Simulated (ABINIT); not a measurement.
# LiF (P6_3mc): G0W0 in ABINIT against the screening cutoff in the self-energy

Wanted: the cheapest screening cutoff in the self-energy that holds the gap of LiF (P6_3mc).

Calculated with ABINIT 10.8.3; LDA and many-body steps on it, plane waves.

## (1) The structure

It takes space group P6_3mc (No. 186, hexagonal). The conventional cell has a = 3.061 Å, b = 3.061 Å, c = 4.807 Å, α = 90.00°, β = 90.00°, γ = 120.00°. Nearest to Li lie 4 F at 1.85 to 1.86 Å. Nearest to F lie 4 Li at 1.85 to 1.86 Å. Farther neighbours and most contacts between anions are not listed.

The cell and positions are those that the Materials Project relaxed with its own functionals (PBE, PBE+U or r2SCAN), kept fixed. This is not the form that LiF usually takes at ambient conditions.

## (2) Screening, 3×3×2 mesh, 73 bands, screening to 176.9 eV

This step: ABINIT 10.8.3; RPA screening on LDA, plane waves, norm-conserving pseudopotentials.

The RPA dielectric matrix is built and inverted for each q.

run.abi

```
acell 3*1.0 Angstrom
rprim 
  3.060939817494 -0.000000000024 0.000000000000
  -1.530469908727 2.650851641417 0.000000000000
  0.000000000000 0.000000000000 4.807324570000
ntypat 2
znucl 3 9
natom 4
typat 1 1 2 2
xred 
  0.333333333333 0.666666666667 0.381154260000
  0.666666666667 0.333333333333 0.881154260000
  0.333333333333 0.666666666667 0.993843740000
  0.666666666667 0.333333333333 0.493843740000
pp_dirpath "pseudos"
pseudos "Li.upf, F.upf"
ecut 36
ngkpt 3 3 2
nshiftk 1
shiftk 0 0 0
kptopt 1
chksymbreak 0
istwfk *1
occopt 1
irdwfk 1
optdriver 3
nband 73
ecuteps 6.5
inclvkb 2
awtr 1
symchi 1
indata_prefix "in"
outdata_prefix "out"
tmpdata_prefix "tmp"
```

Command:

```bash
$ OMP_NUM_THREADS=1 mpirun -n 4 abinit run.abi > log
```

The program printed:

```text
.Version 10.8.3 of ABINIT. v10.8.2 released Aug 2026.

 Symmetries : space group P6_3 m c (#186); Bravais hP (primitive hexag.)
[... echo of the input left out ...]
== DATASET  1 ==================================================================
-   mpi_nproc: 4, omp_nthreads: 1 (-1 if OMP is not activated)

--- !DatasetInfo
iteration_state: {dtset: 1, }
dimensions: {natom: 4, nkpt: 6, mband: 73, nsppol: 1, nspinor: 1, nspden: 1, mpw: 2730, }
cutoff_energies: {ecut:  36.0, pawecutdg:  -1.0, }
electrons: {nelect:   2.00000000E+01, charge:   0.00000000E+00, occopt:   1.00000000E+00, tsmear:   1.00000000E-02, }

 SCREENING: Calculation of the susceptibility and dielectric matrices

 Based on a program developped by R.W. Godby, V. Olevano, G. Onida, and L. Reining.
 Incorporated in ABINIT by V. Olevano, G.-M. Rignanese, and M. Torrent.
.Using double precision arithmetic ; gwpc =  8

[... cell and pseudopotentials left out ...]
--------------------------------------------------------------------------------

 ==== K-mesh for the wavefunctions ====
 Number of points in the irreducible wedge :     6
[... list of points left out ...]
 Together with 12 symmetry operations and time-reversal symmetry
 yields    18 points in the full Brillouin Zone.

 ==== Q-mesh for the screening function ====
 Number of points in the irreducible wedge :     6
[... list of points left out ...]
 Together with 12 symmetry operations and time-reversal symmetry
 yields    18 points in the full Brillouin Zone.

 setmesh: FFT mesh size selected  =    20x   20x   36
          total number of points  =        14400

 vcoul_init : cutoff-mode = AUXILIARY_FUNCTION
 q-points for optical limit:   1
     1)      0.000010    0.000020    0.000030

- screening: taking advantage of time-reversal symmetry
- Maximum band index for partially occupied states nbvw = 10
- Remaining bands to be divided among processors   nbcw = 63
- Number of bands treated by each node ~15

 Number of electrons calculated from density =   20.0000; Expected =   20.0000
 average of density, n =  0.075978
 r_s =    1.4647
 omega_plasma =   26.5889 [eV]

 calculating chi0 at frequencies [eV] :
  1    0.000000E+00    0.000000E+00
  2    0.000000E+00    2.658891E+01

--------------------------------------------------------------------------------
  q-point number  1        q = ( 0.000000, 0.000000, 0.000000) [r.l.u.]
--------------------------------------------------------------------------------
[... chi0 elements left out ...]
 For q-point:  0.000010 0.000020 0.000030
  dielectric constant =   1.8583
  dielectric constant without local fields =   1.9649

  Average fulfillment of the sum rule on Im[epsilon] for q-point    1 :     56.48  [%]
[... wings left out ...]
  q-point number  2        q = ( 0.333333, 0.000000, 0.000000) [r.l.u.]
--------------------------------------------------------------------------------
[... chi0 elements left out ...]
  Average fulfillment of the sum rule on Im[epsilon] for q-point    2 :     62.94  [%]

 [... 4 further q-points ...]
```

The job ended after 4.7 s (4 MPI ranks of Arm Neoverse V2, shared host; peak memory 0.47 GiB).

This step gave:

* ε∞ with local fields, on this mesh, along the program's q direction: 1.858
* the same without local fields: 1.965
* plasma frequency: 26.59 eV
* plane waves in the screening matrix: 221

Local fields lower ε∞ by 5 %. On a Γ-centred mesh this coarse the value itself is usually too large, while a short band sum pulls it down.

## (3) 0.7 Ha

This step: G0W0 on LDA, plane waves, norm-conserving pseudopotentials.

run.abi: that of step 2 with these lines changed.

```diff
@@ -25,8 +25,15 @@
 irdwfk 1
-optdriver 3
+optdriver 4
 nband 73
-ecuteps 6.5
-inclvkb 2
-awtr 1
-symchi 1
+gwcalctyp 0
+ecutsigx 36
+symsigma 1
+nkptgw 1
+kptgw 
+  0.0000000000 0.0000000000 0.0000000000
+bdgw 
+  8 12
+ecuteps 0.7
+irdscr 1
+ppmodel 1
 indata_prefix "in"
```

The program printed:

```text
.Version 10.8.3 of ABINIT. v10.8.2 released Aug 2026.

 Symmetries : space group P6_3 m c (#186); Bravais hP (primitive hexag.)
[... echo of the input left out ...]
== DATASET  1 ==================================================================
-   mpi_nproc: 4, omp_nthreads: 1 (-1 if OMP is not activated)

--- !DatasetInfo
iteration_state: {dtset: 1, }
dimensions: {natom: 4, nkpt: 6, mband: 73, nsppol: 1, nspinor: 1, nspden: 1, mpw: 2730, }
cutoff_energies: {ecut:  36.0, pawecutdg:  -1.0, }
electrons: {nelect:   2.00000000E+01, charge:   0.00000000E+00, occopt:   1.00000000E+00, tsmear:   1.00000000E-02, }

 SIGMA: Calculation of the GW corrections

 Based on a program developped by R.W. Godby, V. Olevano, G. Onida, and L. Reining.
 Incorporated in ABINIT by V. Olevano, G.-M. Rignanese, and M. Torrent.
.Using double precision arithmetic ; gwpc =  8

[... cell and pseudopotentials left out ...]
--------------------------------------------------------------------------------

 ==== K-mesh for the wavefunctions ====
 Number of points in the irreducible wedge :     6
[... list of points left out ...]
 Together with 12 symmetry operations and time-reversal symmetry
 yields    18 points in the full Brillouin Zone.

 ==== Q-mesh for screening function ====
 Number of points in the irreducible wedge :     6
[... list of points left out ...]
 Together with 12 symmetry operations and time-reversal symmetry
 yields    18 points in the full Brillouin Zone.

 vcoul_init : cutoff-mode = AUXILIARY_FUNCTION
 q-points for optical limit:   1
     1)      0.000010    0.000020    0.000030
 setmesh: FFT mesh size selected  =    27x   27x   50
          total number of points  =        36450

 Number of electrons calculated from density =   20.0000; Expected =   20.0000
 average of density, n =  0.075978
 r_s =    1.4647
 omega_plasma =   26.5889 [eV]

 === KS Band Gaps ===
  >>>> For spin  1
   Minimum direct gap =   7.6288 [eV], located at k-point      :   0.0000  0.0000  0.0000
   Fundamental gap    =   7.6288 [eV], Top of valence bands at :   0.0000  0.0000  0.0000
                                       Bottom of conduction at :   0.0000  0.0000  0.0000
 SIGMA fundamental parameters:
 PLASMON POLE MODEL  1
 number of plane-waves for SigmaX                 2719
 number of plane-waves for SigmaC and W              3
 number of plane-waves for wavefunctions          2719
 number of bands                                    73
 number of independent spin polarizations            1
 number of spinorial components                      1
 number of k-points in IBZ                           6
 number of q-points in IBZ                           6
 number of symmetry operations                      12
 number of k-points in BZ                           18
 number of q-points in BZ                           18
 number of frequencies for dSigma/dE                 9
 frequency step for dSigma/dE [eV]                0.25
 number of omega for Sigma on real axis              0
 max omega for Sigma on real axis  [eV]           0.00
 zcut for avoiding poles [eV]                     0.10

 EPSILON^-1 parameters (SCR file):
 dimension of the eps^-1 matrix on file            221
 dimension of the eps^-1 matrix used                 3
 number of plane-waves for wavefunctions          2719
 number of bands                                    73
 number of q-points in IBZ                           6
 number of frequencies                               2
 number of real frequencies                          1
 number of imag frequencies                          1

 matrix elements of self-energy operator (all in [eV])

 Perturbative Calculation

--- !SelfEnergy_ee
iteration_state: {dtset: 1, }
kpoint     : [   0.000,    0.000,    0.000, ]
spin       : 1
KS_gap     :    7.629
QP_gap     :   15.120
Delta_QP_KS:    7.491
data: !SigmaeeData |
     Band     E0 <VxcDFT>   SigX SigC(E0)      Z dSigC/dE  Sig(E)    E-E0       E
        8  -2.904 -22.386 -30.091   2.230   0.915  -0.092 -27.398  -5.012  -7.916
        9  -2.904 -22.386 -30.091   2.230   0.915  -0.092 -27.398  -5.012  -7.916
       10  -2.751 -22.530 -30.170   2.196   0.917  -0.091 -27.520  -4.990  -7.741
       11   4.878  -9.847  -4.920  -2.209   0.920  -0.087  -7.346   2.501   7.379
       12   9.090 -12.247  -6.707  -2.336   0.916  -0.092  -9.312   2.934  12.024

== END DATASET(S) ==============================================================
================================================================================

 -outvars: echo values of variables after computation  --------
           etotal      0.0000000000E+00
            nband          73
             nkpt           6
          spgroup         186
 [... the other variables as echoed above ...]

 Calculation completed.
```

Wall time 1.8 s (4 MPI ranks); peak memory 0.09 GiB.

Numbers from this step:

```yaml
g0w0_gap_on_the_points_computed: 15.12 eV
starting_gap_on_the_mesh: 7.629 eV
k_of_the_valence_top: 0, 0, 0
k_of_the_conduction_bottom: 0, 0, 0
z_at_the_valence_top: 0.917
z_at_the_conduction_bottom: 0.92
least_direct_g0w0_gap_on_the_computed_points: 15.12 eV
```

## (4) 1.3 Ha

run.abi: that of step 3 with these lines changed.

```diff
@@ -35,3 +35,3 @@
   8 12
-ecuteps 0.7
+ecuteps 1.3
 irdscr 1
```

The program printed:

```text
.Version 10.8.3 of ABINIT. v10.8.2 released Aug 2026.

 Symmetries : space group P6_3 m c (#186); Bravais hP (primitive hexag.)
[... echo of the input left out ...]
== DATASET  1 ==================================================================
-   mpi_nproc: 4, omp_nthreads: 1 (-1 if OMP is not activated)

--- !DatasetInfo
iteration_state: {dtset: 1, }
dimensions: {natom: 4, nkpt: 6, mband: 73, nsppol: 1, nspinor: 1, nspden: 1, mpw: 2730, }
cutoff_energies: {ecut:  36.0, pawecutdg:  -1.0, }
electrons: {nelect:   2.00000000E+01, charge:   0.00000000E+00, occopt:   1.00000000E+00, tsmear:   1.00000000E-02, }

 SIGMA: Calculation of the GW corrections

 Based on a program developped by R.W. Godby, V. Olevano, G. Onida, and L. Reining.
 Incorporated in ABINIT by V. Olevano, G.-M. Rignanese, and M. Torrent.
.Using double precision arithmetic ; gwpc =  8

[... cell and pseudopotentials left out ...]
--------------------------------------------------------------------------------

 ==== K-mesh for the wavefunctions ====
 Number of points in the irreducible wedge :     6
[... list of points left out ...]
 Together with 12 symmetry operations and time-reversal symmetry
 yields    18 points in the full Brillouin Zone.

 ==== Q-mesh for screening function ====
 Number of points in the irreducible wedge :     6
[... list of points left out ...]
 Together with 12 symmetry operations and time-reversal symmetry
 yields    18 points in the full Brillouin Zone.

 vcoul_init : cutoff-mode = AUXILIARY_FUNCTION
 q-points for optical limit:   1
     1)      0.000010    0.000020    0.000030
 setmesh: FFT mesh size selected  =    27x   27x   50
          total number of points  =        36450

 Number of electrons calculated from density =   20.0000; Expected =   20.0000
[...]
number of q-points in IBZ                           6
 number of symmetry operations                      12
 number of k-points in BZ                           18
 number of q-points in BZ                           18
 number of frequencies for dSigma/dE                 9
 frequency step for dSigma/dE [eV]                0.25
 number of omega for Sigma on real axis              0
 max omega for Sigma on real axis  [eV]           0.00
 zcut for avoiding poles [eV]                     0.10

 EPSILON^-1 parameters (SCR file):
 dimension of the eps^-1 matrix on file            221
 dimension of the eps^-1 matrix used                23
 number of plane-waves for wavefunctions          2719
 number of bands                                    73
 number of q-points in IBZ                           6
 number of frequencies                               2
 number of real frequencies                          1
 number of imag frequencies                          1

 matrix elements of self-energy operator (all in [eV])

 Perturbative Calculation

--- !SelfEnergy_ee
iteration_state: {dtset: 1, }
kpoint     : [   0.000,    0.000,    0.000, ]
spin       : 1
KS_gap     :    7.629
QP_gap     :   13.284
Delta_QP_KS:    5.655
data: !SigmaeeData |
     Band     E0 <VxcDFT>   SigX SigC(E0)      Z dSigC/dE  Sig(E)    E-E0       E
        8  -2.904 -22.386 -30.091   3.268   0.875  -0.142 -26.270  -3.884  -6.788
        9  -2.904 -22.386 -30.091   3.268   0.875  -0.142 -26.270  -3.884  -6.788
       10  -2.751 -22.530 -30.170   3.327   0.874  -0.144 -26.300  -3.770  -6.521
       11   4.878  -9.847  -4.920  -2.843   0.905  -0.106  -7.962   1.885   6.763
       12   9.090 -12.247  -6.707  -2.822   0.897  -0.115  -9.808   2.439  11.529

== END DATASET(S) ==============================================================
================================================================================

 -outvars: echo values of variables after computation  --------
           etotal      0.0000000000E+00
            nband          73
             nkpt           6
          spgroup         186
 [... the other variables as echoed above ...]

 Calculation completed.
```

It took 1.8 s on 4 MPI ranks; peak memory 0.09 GiB.

This step gave:

- G0W0 gap on the points computed: 13.28 eV
- starting gap on the mesh: 7.629 eV
- k of the valence top: 0, 0, 0
- k of the conduction bottom: 0, 0, 0
- Z at the valence top: 0.874
- Z at the conduction bottom: 0.905
- least direct G0W0 gap on the computed points: 13.28 eV

## (5) 2.3 Ha

The self-energy is evaluated for the states that the input lists, and the levels follow from it, in one-shot runs by the linearised quasiparticle equation.

run.abi: that of step 4 with these lines changed.

```diff
@@ -35,3 +35,3 @@
   8 12
-ecuteps 1.3
+ecuteps 2.3
 irdscr 1
```

The program printed:

```text
.Version 10.8.3 of ABINIT. v10.8.2 released Aug 2026.

 Symmetries : space group P6_3 m c (#186); Bravais hP (primitive hexag.)
[... echo of the input left out ...]
== DATASET  1 ==================================================================
-   mpi_nproc: 4, omp_nthreads: 1 (-1 if OMP is not activated)

--- !DatasetInfo
iteration_state: {dtset: 1, }
dimensions: {natom: 4, nkpt: 6, mband: 73, nsppol: 1, nspinor: 1, nspden: 1, mpw: 2730, }
cutoff_energies: {ecut:  36.0, pawecutdg:  -1.0, }
[...]
10  -2.751 -22.530 -30.170   3.636   0.862  -0.160 -25.981  -3.451  -6.202
       11   4.878  -9.847  -4.920  -2.845   0.903  -0.107  -7.967   1.881   6.758
       12   9.090 -12.247  -6.707  -2.766   0.894  -0.118  -9.766   2.480  11.570

== END DATASET(S) ==============================================================
================================================================================

 -outvars: echo values of variables after computation  --------
           etotal      0.0000000000E+00
            nband          73
             nkpt           6
          spgroup         186
 [... the other variables as echoed above ...]

 Calculation completed.
```

The job ended after 1.8 s (4 MPI ranks; peak memory 0.1 GiB; 6.8 s of CPU time).

Numbers from this step:

- G0W0 gap on the points computed: 12.96 eV
- starting gap on the mesh: 7.629 eV
- k of the valence top: 0, 0, 0
- k of the conduction bottom: 0, 0, 0
- least direct G0W0 gap on the computed points: 12.96 eV

The gap on the mesh goes from 7.63 eV to 12.96 eV, a correction of +5.33 eV.

(Part 1 of 2 ends here.)

[Paths, hosts, dates, memory and timing lines, banners, echoed tables and standing remarks are left out of the program output.]

[Logs are printed without paths, hosts, clocks, repeated set-up lines and the standing remarks that a program may print on its own settings, such as how far it seeks lower states.]

[Runs of the session that timed out or met a known fault of the program may be left out.]

[Hosts, paths, dates, database ids (printed as entryN), source tags and the programs' standing remarks are cut or masked in the printed files.]

[G0W0 gaps are taken among the corrected bands and points alone; a level outside them can change the order at an edge.]

[Where the unnamed code stands beside ABINIT at settings called matched, ABINIT's density can come from a denser mesh and the files from another edition; pairs whose starting gaps differed by over 0.03 eV were left out, so agreement reads better than it is.]
